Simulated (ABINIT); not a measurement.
# A GW chain in ABINIT: AgBr (F-43m), part 2 of 2

How does a plane-wave GW calculation on AgBr (F-43m) run from the first input to the gap?

ABINIT 10.8.3; LDA and many-body steps on it, plane waves. Known limits of the many-body steps: not at the basis limit; d shell near the gap, gap tends to lie low; no spin-orbit coupling; coarse k mesh.

So far. Step 2 (Ground state): The gap is direct, at Γ. Step 3 (Bands along the symmetry lines): The gap is 0.786 eV, as in the run before at this level.

## Step 4: Empty states on the mesh, 4×4×4 mesh, 75 bands

Level of this step: DFT, LDA, plane waves, norm-conserving pseudopotentials (ABINIT).

The sums over transitions need many empty states on a uniform mesh; this step solves for them.

File run.abi:

```
acell 3*1.0 Angstrom
rprim 
  -0.000000000000 3.119896340000 3.119896340000
  3.119896340000 -0.000000000000 3.119896340000
  3.119896340000 3.119896340000 -0.000000000000
ntypat 2
znucl 47 35
natom 2
typat 1 2
xred 
  0.000000000000 0.000000000000 0.000000000000
  0.750000000000 0.750000000000 0.750000000000
pp_dirpath "pseudos"
pseudos "Ag.upf, Br.upf"
ecut 39
ngkpt 4 4 4
nshiftk 1
shiftk 0 0 0
kptopt 1
chksymbreak 0
iscf -2
irdden 1
istwfk *1
nband 75
nbdbuf 6
tolwfr 1e-09
nstep 60
prtvol 0
indata_prefix "in"
outdata_prefix "out"
tmpdata_prefix "tmp"
```

Launch:

```
$ OMP_NUM_THREADS=1 mpirun -n 8 abinit run.abi > log
```

Numbers of over 12 decimals in the logs are rounded to 6 here.

The log of the run:

```text
.Version 10.8.3 of ABINIT. v10.8.2 released Aug 2026.

 Symmetries : space group F-4 3 m (#216); Bravais cF (face-center cubic)
[... echo of the input left out ...]
== DATASET  1 ==================================================================
-   mpi_nproc: 8, omp_nthreads: 1 (-1 if OMP is not activated)

--- !DatasetInfo
iteration_state: {dtset: 1, }
dimensions: {natom: 2, nkpt: 8, mband: 75, nsppol: 1, nspinor: 1, nspden: 1, mpw: 4801, }
cutoff_energies: {ecut:  39.0, pawecutdg:  -1.0, }
electrons: {nelect:   2.60000000E+01, charge:   0.00000000E+00, occopt:   1.00000000E+00, tsmear:   1.00000000E-02, }

 Real(R)+Recip(G) space primitive vectors, cartesian coordinates (Bohr,Bohr^-1):
 R(1)=  0.0000000  5.8957496  5.8957496  G(1)= -0.0848069  0.0848069  0.0848069
 R(2)=  5.8957496  0.0000000  5.8957496  G(2)=  0.0848069 -0.0848069  0.0848069
 R(3)=  5.8957496  5.8957496  0.0000000  G(3)=  0.0848069  0.0848069 -0.0848069
 Unit cell volume ucvol=  4.0987091E+02 bohr^3
 Angles (23,13,12)=  6.00000000E+01  6.00000000E+01  6.00000000E+01 degrees

 getcut: wavevector=  0.0000  0.0000  0.0000  ngfft=  48  48  48
         ecut(hartree)=     39.000   => boxcut(ratio)=   2.04781

--- Pseudopotential description ------------------------------------------------
- Ag Generated using ONCVPSP code by D. R. Hamann
- 47.00000  19.00000  180309                  znucl, zion, pspdat
12 -1012 2 -1 1484                            pspcod,pspxc,lmax,lloc,mmax
     nproj     2     2     2
  pspatm : epsatm=   27.75151743
         --- l  ekb(1:nproj) -->
             0    9.563916   -0.377404
             1    3.385278   -0.142579
             2   -1.707172   -0.417657
 pspatm: atomic psp has been read  and splines computed

- Br Generated using ONCVPSP code by D. R. Hamann
- 35.00000   7.00000  180309                  znucl, zion, pspdat
12 -1012 2 -1 1084                            pspcod,pspxc,lmax,lloc,mmax
     nproj     2     2     2
  pspatm : epsatm=   10.24179696
         --- l  ekb(1:nproj) -->
[...]
pspatm: atomic psp has been read  and splines computed

--------------------------------------------------------------------------------

================================================================================
 prteigrs : about to open file out_EIG
 Non-SCF case, kpt    1 (  0.00000  0.00000  0.00000), residuals and eigenvalues=
  8.17E-10  1.37E-10  3.38E-10  5.28E-10  2.21E-10  1.88E-10  4.35E-10  5.10E-10
  1.01E-10  1.15E-10  2.02E-10  4.63E-10  8.09E-10  5.94E-11  9.27E-11  1.88E-10
  9.04E-10  4.85E-11  3.83E-10  8.57E-10  6.28E-11  1.25E-10  9.00E-10  1.53E-10
[...]
-3.2203E+00 -1.8823E+00 -1.8823E+00 -1.8823E+00 -4.6262E-01 -6.7718E-02
 -6.7718E-02 -6.7718E-02 -1.1300E-02 -1.1300E-02  7.8779E-02  7.8779E-02
  7.8779E-02  1.0765E-01  3.3852E-01  3.3852E-01  3.3852E-01  4.7651E-01
[...]
1.6652E+00  1.7150E+00  1.7150E+00  1.7150E+00  1.7394E+00  1.7394E+00
  1.7394E+00  1.9657E+00  2.0675E+00  2.0675E+00  2.0675E+00  2.1146E+00
[...]
prteigrs : prtvol=0 or 1, do not print more k-points.

--- !ResultsGS
iteration_state: {dtset: 1, }
comment   : Summary of ground state results
lattice_vectors:
- [ -0.0000000,   5.8957496,   5.8957496, ]
- [  5.8957496,  -0.0000000,   5.8957496, ]
- [  5.8957496,   5.8957496,  -0.0000000, ]
lattice_lengths: [   8.33785,    8.33785,    8.33785, ]
lattice_angles: [ 60.000,  60.000,  60.000, ] # degrees, (23, 13, 12)
lattice_volume:   4.0987091E+02
convergence: {deltae:  0.000E+00, res2:  0.000E+00, residm:  9.994E-10, diffor:  0.000E+00, }
etotal    :  -1.70781803E+02
entropy   :   0.00000000E+00
fermie    :   7.87790950E-02
cartesian_stress_tensor: null
pressure_GPa: null
xred      :
- [  0.0000E+00,   0.0000E+00,   0.0000E+00, Ag]
- [  7.5000E-01,   7.5000E-01,   7.5000E-01, Br]
cartesian_forces: null
force_length_stats: {min: null, max: null, mean: null, }

 Integrated electronic density in atomic spheres:
 ------------------------------------------------
 Atom  Sphere_radius  Integrated_density
[...]
================================================================================

 ----iterations are completed or convergence reached----

 Mean square residual over all n,k,spin=   41.551E-11; max=  99.943E-11
 reduced coordinates (array xred) for    2 atoms
[...]
0.750000000000      0.750000000000      0.750000000000

 cartesian coordinates (angstrom) at end:
    1      0.000000     0.000000     0.000000
    2      4.679845     4.679845     4.679845
 length scales=  1.889726125908  1.889726125908  1.889726125908 bohr
              =  1.000000000000  1.000000000000  1.000000000000 angstroms
 prteigrs : about to open file out_EIG
 Eigenvalues (hartree) for nkpt=   8  k points:
 kpt#   1, nband= 75, wtk=  0.01563, kpt=  0.0000  0.0000  0.0000 (reduced coord)
[...]
1.50162    1.55508    1.64176    1.66524    1.66524    1.71499    1.71499    1.71499
   1.73944    1.73944    1.73944    1.96572    2.06752    2.06752    2.06752    2.11456
   2.11460    2.15584    2.15911
 prteigrs : prtvol=0 or 1, do not print more k-points.

== END DATASET(S) ==============================================================
================================================================================

 -outvars: echo values of variables after computation  --------
            nband          75
             nkpt           8
          spgroup         216
 [... the other variables as echoed above ...]

 Calculation completed.
```

Wall time 12 s (8 MPI ranks of Arm Neoverse V1, shared host); peak memory 0.57 GiB; 92 s of CPU time.

Numbers from this step:

* gap: 0.7856 eV
* k of the valence top: 0, 0, 0
* k of the conduction bottom: 0, 0, 0
* least direct gap: 0.7856 eV
* k points computed: 8
* lowest point of the top converged band, above the valence top: 49.76 eV

On this mesh the gap is 0.786 eV.

## Step 5: Screening, 4×4×4 mesh, 69 bands, screening to 106.1 eV

The RPA dielectric matrix is built and inverted for each q.

This step: RPA screening on LDA, plane waves, norm-conserving pseudopotentials.

run.abi: that of step 4 with these lines changed.

```diff
@@ -20,10 +20,11 @@
 chksymbreak 0
-iscf -2
-irdden 1
 istwfk *1
-nband 75
-nbdbuf 6
-tolwfr 1e-09
-nstep 60
-prtvol 0
+occopt 1
+irdwfk 1
+optdriver 3
+nband 69
+ecuteps 3.9
+inclvkb 2
+awtr 1
+symchi 1
 indata_prefix "in"
```

The log of the run:

```text
.Version 10.8.3 of ABINIT. v10.8.2 released Aug 2026.

 Symmetries : space group F-4 3 m (#216); Bravais cF (face-center cubic)
[... echo of the input left out ...]
== DATASET  1 ==================================================================
-   mpi_nproc: 8, omp_nthreads: 1 (-1 if OMP is not activated)

--- !DatasetInfo
iteration_state: {dtset: 1, }
dimensions: {natom: 2, nkpt: 8, mband: 69, nsppol: 1, nspinor: 1, nspden: 1, mpw: 4801, }
cutoff_energies: {ecut:  39.0, pawecutdg:  -1.0, }
electrons: {nelect:   2.60000000E+01, charge:   0.00000000E+00, occopt:   1.00000000E+00, tsmear:   1.00000000E-02, }

 SCREENING: Calculation of the susceptibility and dielectric matrices

 Based on a program developped by R.W. Godby, V. Olevano, G. Onida, and L. Reining.
 Incorporated in ABINIT by V. Olevano, G.-M. Rignanese, and M. Torrent.
.Using double precision arithmetic ; gwpc =  8

[... cell and pseudopotentials left out ...]
--------------------------------------------------------------------------------

 ==== K-mesh for the wavefunctions ====
 Number of points in the irreducible wedge :     8
[... list of points left out ...]
 Together with 24 symmetry operations and time-reversal symmetry
 yields    64 points in the full Brillouin Zone.

 ==== Q-mesh for the screening function ====
 Number of points in the irreducible wedge :     8
[... list of points left out ...]
 Together with 24 symmetry operations and time-reversal symmetry
 yields    64 points in the full Brillouin Zone.

 setmesh: FFT mesh size selected  =    32x   32x   32
          total number of points  =        32768

 vcoul_init : cutoff-mode = AUXILIARY_FUNCTION
 q-points for optical limit:   1
     1)      0.000010    0.000020    0.000030

- screening: taking advantage of time-reversal symmetry
- Maximum band index for partially occupied states nbvw = 13
- Remaining bands to be divided among processors   nbcw = 56
- Number of bands treated by each node ~7

 Number of electrons calculated from density =   26.0000; Expected =   26.0000
 average of density, n =  0.063435
 r_s =    1.5555
 omega_plasma =   24.2951 [eV]

 calculating chi0 at frequencies [eV] :
  1    0.000000E+00    0.000000E+00
  2    0.000000E+00    2.429510E+01

--------------------------------------------------------------------------------
  q-point number  1        q = ( 0.000000, 0.000000, 0.000000) [r.l.u.]
--------------------------------------------------------------------------------
[... chi0 elements left out ...]
 For q-point:  0.000010 0.000020 0.000030
  dielectric constant =  10.8005
  dielectric constant without local fields =  11.3157

  Average fulfillment of the sum rule on Im[epsilon] for q-point    1 :     49.26  [%]
[... wings left out ...]
  q-point number  2        q = ( 0.250000, 0.000000, 0.000000) [r.l.u.]
--------------------------------------------------------------------------------
[... chi0 elements left out ...]
  Average fulfillment of the sum rule on Im[epsilon] for q-point    2 :     64.61  [%]

 [... 6 further q-points ...]
```

The job ended after 12 s (8 MPI ranks; peak memory 1.4 GiB).

This step gave:

```yaml
eps_infinity_with_local_fields_on_this_mesh_along_the_program_s_q_direction: 10.80
the_same_without_local_fields: 11.32
plasma_frequency: 24.30 eV
plane_waves_in_the_screening_matrix: 169
```

Local fields lower ε∞ by 5 %.

## Step 6: Self-energy, 4×4×4 mesh, 69 bands, screening to 106.1 eV

The self-energy is evaluated for the states that the input lists, and the levels follow from it, in one-shot runs by the linearised quasiparticle equation.

This step: G0W0 on LDA, plane waves, norm-conserving pseudopotentials.

run.abi: that of step 5 with these lines changed.

```diff
@@ -23,8 +23,15 @@
 irdwfk 1
-optdriver 3
+optdriver 4
 nband 69
+gwcalctyp 0
+ecutsigx 39
+symsigma 1
+nkptgw 1
+kptgw 
+  0.0000000000 0.0000000000 0.0000000000
+bdgw 
+  11 17
 ecuteps 3.9
-inclvkb 2
-awtr 1
-symchi 1
+irdscr 1
+ppmodel 1
 indata_prefix "in"
```

The log of the run:

```text
.Version 10.8.3 of ABINIT. v10.8.2 released Aug 2026.

 Symmetries : space group F-4 3 m (#216); Bravais cF (face-center cubic)
[... echo of the input left out ...]
== DATASET  1 ==================================================================
-   mpi_nproc: 8, omp_nthreads: 1 (-1 if OMP is not activated)

--- !DatasetInfo
iteration_state: {dtset: 1, }
dimensions: {natom: 2, nkpt: 8, mband: 69, nsppol: 1, nspinor: 1, nspden: 1, mpw: 4801, }
cutoff_energies: {ecut:  39.0, pawecutdg:  -1.0, }
electrons: {nelect:   2.60000000E+01, charge:   0.00000000E+00, occopt:   1.00000000E+00, tsmear:   1.00000000E-02, }

 SIGMA: Calculation of the GW corrections

 Based on a program developped by R.W. Godby, V. Olevano, G. Onida, and L. Reining.
 Incorporated in ABINIT by V. Olevano, G.-M. Rignanese, and M. Torrent.
.Using double precision arithmetic ; gwpc =  8

[... cell and pseudopotentials left out ...]
--------------------------------------------------------------------------------

 ==== K-mesh for the wavefunctions ====
 Number of points in the irreducible wedge :     8
[... list of points left out ...]
 Together with 24 symmetry operations and time-reversal symmetry
 yields    64 points in the full Brillouin Zone.

 ==== Q-mesh for screening function ====
 Number of points in the irreducible wedge :     8
[... list of points left out ...]
 Together with 24 symmetry operations and time-reversal symmetry
 yields    64 points in the full Brillouin Zone.

 vcoul_init : cutoff-mode = AUXILIARY_FUNCTION
 q-points for optical limit:   1
     1)      0.000010    0.000020    0.000030
 setmesh: FFT mesh size selected  =    48x   48x   48
          total number of points  =       110592

 Number of electrons calculated from density =   26.0000; Expected =   26.0000
 average of density, n =  0.063435
 r_s =    1.5555
 omega_plasma =   24.2951 [eV]

 === KS Band Gaps ===
  >>>> For spin  1
   Minimum direct gap =   0.7856 [eV], located at k-point      :   0.0000  0.0000  0.0000
   Fundamental gap    =   0.7856 [eV], Top of valence bands at :   0.0000  0.0000  0.0000
                                       Bottom of conduction at :   0.0000  0.0000  0.0000
 SIGMA fundamental parameters:
 PLASMON POLE MODEL  1
 number of plane-waves for SigmaX                 4693
 number of plane-waves for SigmaC and W            169
 number of plane-waves for wavefunctions          4693
 number of bands                                    69
 number of independent spin polarizations            1
 number of spinorial components                      1
 number of k-points in IBZ                           8
 number of q-points in IBZ                           8
 number of symmetry operations                      24
 number of k-points in BZ                           64
 number of q-points in BZ                           64
 number of frequencies for dSigma/dE                 9
 frequency step for dSigma/dE [eV]                0.25
 number of omega for Sigma on real axis              0
 max omega for Sigma on real axis  [eV]           0.00
 zcut for avoiding poles [eV]                     0.10

 EPSILON^-1 parameters (SCR file):
 dimension of the eps^-1 matrix on file            169
 dimension of the eps^-1 matrix used               169
 number of plane-waves for wavefunctions          4693
 number of bands                                    69
 number of q-points in IBZ                           8
 number of frequencies                               2
 number of real frequencies                          1
 number of imag frequencies                          1

 matrix elements of self-energy operator (all in [eV])

 Perturbative Calculation

--- !SelfEnergy_ee
iteration_state: {dtset: 1, }
kpoint     : [   0.000,    0.000,    0.000, ]
spin       : 1
KS_gap     :    0.786
QP_gap     :    2.060
Delta_QP_KS:    1.274
data: !SigmaeeData |
     Band     E0 <VxcDFT>   SigX SigC(E0)      Z dSigC/dE  Sig(E)    E-E0       E
       11   2.144 -19.375 -23.809   3.734   0.782  -0.279 -19.922  -0.546   1.598
       12   2.144 -19.375 -23.809   3.734   0.782  -0.279 -19.922  -0.546   1.598
       13   2.144 -19.375 -23.809   3.734   0.782  -0.279 -19.922  -0.546   1.598
       14   2.929  -9.668  -5.372  -3.407   0.820  -0.220  -8.940   0.728   3.658
       15   9.212 -10.004  -4.965  -3.934   0.812  -0.232  -9.107   0.897  10.108
       16   9.212 -10.004  -4.965  -3.934   0.812  -0.232  -9.107   0.897  10.108
       17   9.212 -10.004  -4.965  -3.934   0.812  -0.232  -9.107   0.897  10.108

== END DATASET(S) ==============================================================
================================================================================

 -outvars: echo values of variables after computation  --------
           etotal      0.0000000000E+00
            nband          69
             nkpt           8
          spgroup         216
 [... the other variables as echoed above ...]

 Calculation completed.
```

Run time: 3.6 s. Hardware: 8 MPI ranks; peak memory 1 GiB; 28 s of CPU time.

Numbers from this step:

- G0W0 gap on the points computed: 2.060 eV
- starting gap on the mesh: 0.7856 eV
- k of the valence top: 0, 0, 0
- k of the conduction bottom: 0, 0, 0
- Z at the valence top: 0.782
- Z at the conduction bottom: 0.82
- least direct G0W0 gap on the computed points: 2.060 eV

The gap on the mesh goes from 0.79 eV to 2.06 eV, a correction of +1.27 eV.

Limits: finite bands, cutoff and mesh; d shell near the gap, gap tends to lie low; no spin-orbit coupling; coarse k mesh. v1 is the top filled band, c1 the lowest empty one. The levels before and after the correction (eV, zero at the valence-band top of each column):

```csv
,conduction bottom,valence top
Kohn-Sham,0.79,0.00
G0W0,2.06,0.00
```

```csv
,level,energy (eV)
Kohn-Sham,Γ v3-v1,0.000
Kohn-Sham,Γ c1,0.786
Kohn-Sham,Γ c2-c4,7.068
G0W0,Γ v3-v1,0.000
G0W0,Γ c1,2.060
G0W0,Γ c2-c4,8.510
```

## Step 7: Where the time went

Times are wall times on 8 MPI ranks of Arm Neoverse V1, shared host, good to a factor of about two.

```csv
step,time,share,memory (GiB)
ground state,9 s,19 %,0.64
bands along the symmetry lines,12 s,25 %,0.58
empty states on the mesh,12 s,24 %,0.57
screening,12 s,25 %,1.4
self-energy,3.6 s,8 %,1.0
```

## Step 8: Summary of results

```yaml
lda_gap: 0.79 eV, direct
g0w0_gap_on_the_mesh: 2.06 eV
gw_settings: 4×4×4 mesh, 69 bands, screening to 106.1 eV, Godby-Needs plasmon pole
known_limits: not at the basis limit; d shell near the gap, gap tends to lie low; no spin-orbit coupling; coarse k mesh
```

In words: G0W0 moves the gap on the mesh from 0.79 eV to 2.06 eV (+1.27 eV), with Z of 0.78 and 0.82 at the edges. Local fields lower the RPA ε∞ on this mesh from 11.32 to 10.80. Only 1 of the mesh's irreducible points was corrected, so a valley elsewhere could overtake. Bands and cutoff are finite, so the gap is not at the basis limit. The miss can reach some tenths of an eV and take either sign; the mesh is an error of its own. In the G0W0 run levels were corrected at 1 k point alone, so a gap called «on the mesh» is the least over those, and an edge elsewhere would be missed. The 4×4×4 mesh is coarse for this cell, which bears on the long-range parts of exchange and screening. A d shell, filled or nearly so, lies near the gap. One-shot GW converges very slowly in bands there, not always from below, and on a semilocal start the gap tends to come out low; starts rich in exact exchange can overshoot instead. The many-body steps are scalar-relativistic: spin-orbit coupling is not in them.

[Paths, hosts, dates, memory and timing lines, banners, echoed tables and standing remarks are left out of the program output.]

[Logs are printed without paths, hosts, clocks, repeated set-up lines and the standing remarks that a program may print on its own settings, such as how far it seeks lower states.]

[Runs of the session that timed out or met a known fault of the program may be left out.]

[Hosts, paths, dates, database ids (printed as entryN), source tags and the programs' standing remarks are cut or masked in the printed files.]

[G0W0 gaps are taken among the corrected bands and points alone; a level outside them can change the order at an edge.]

[Where the unnamed code stands beside ABINIT at settings called matched, ABINIT's density can come from a denser mesh and the files from another edition; pairs whose starting gaps differed by over 0.03 eV were left out, so agreement reads better than it is.]
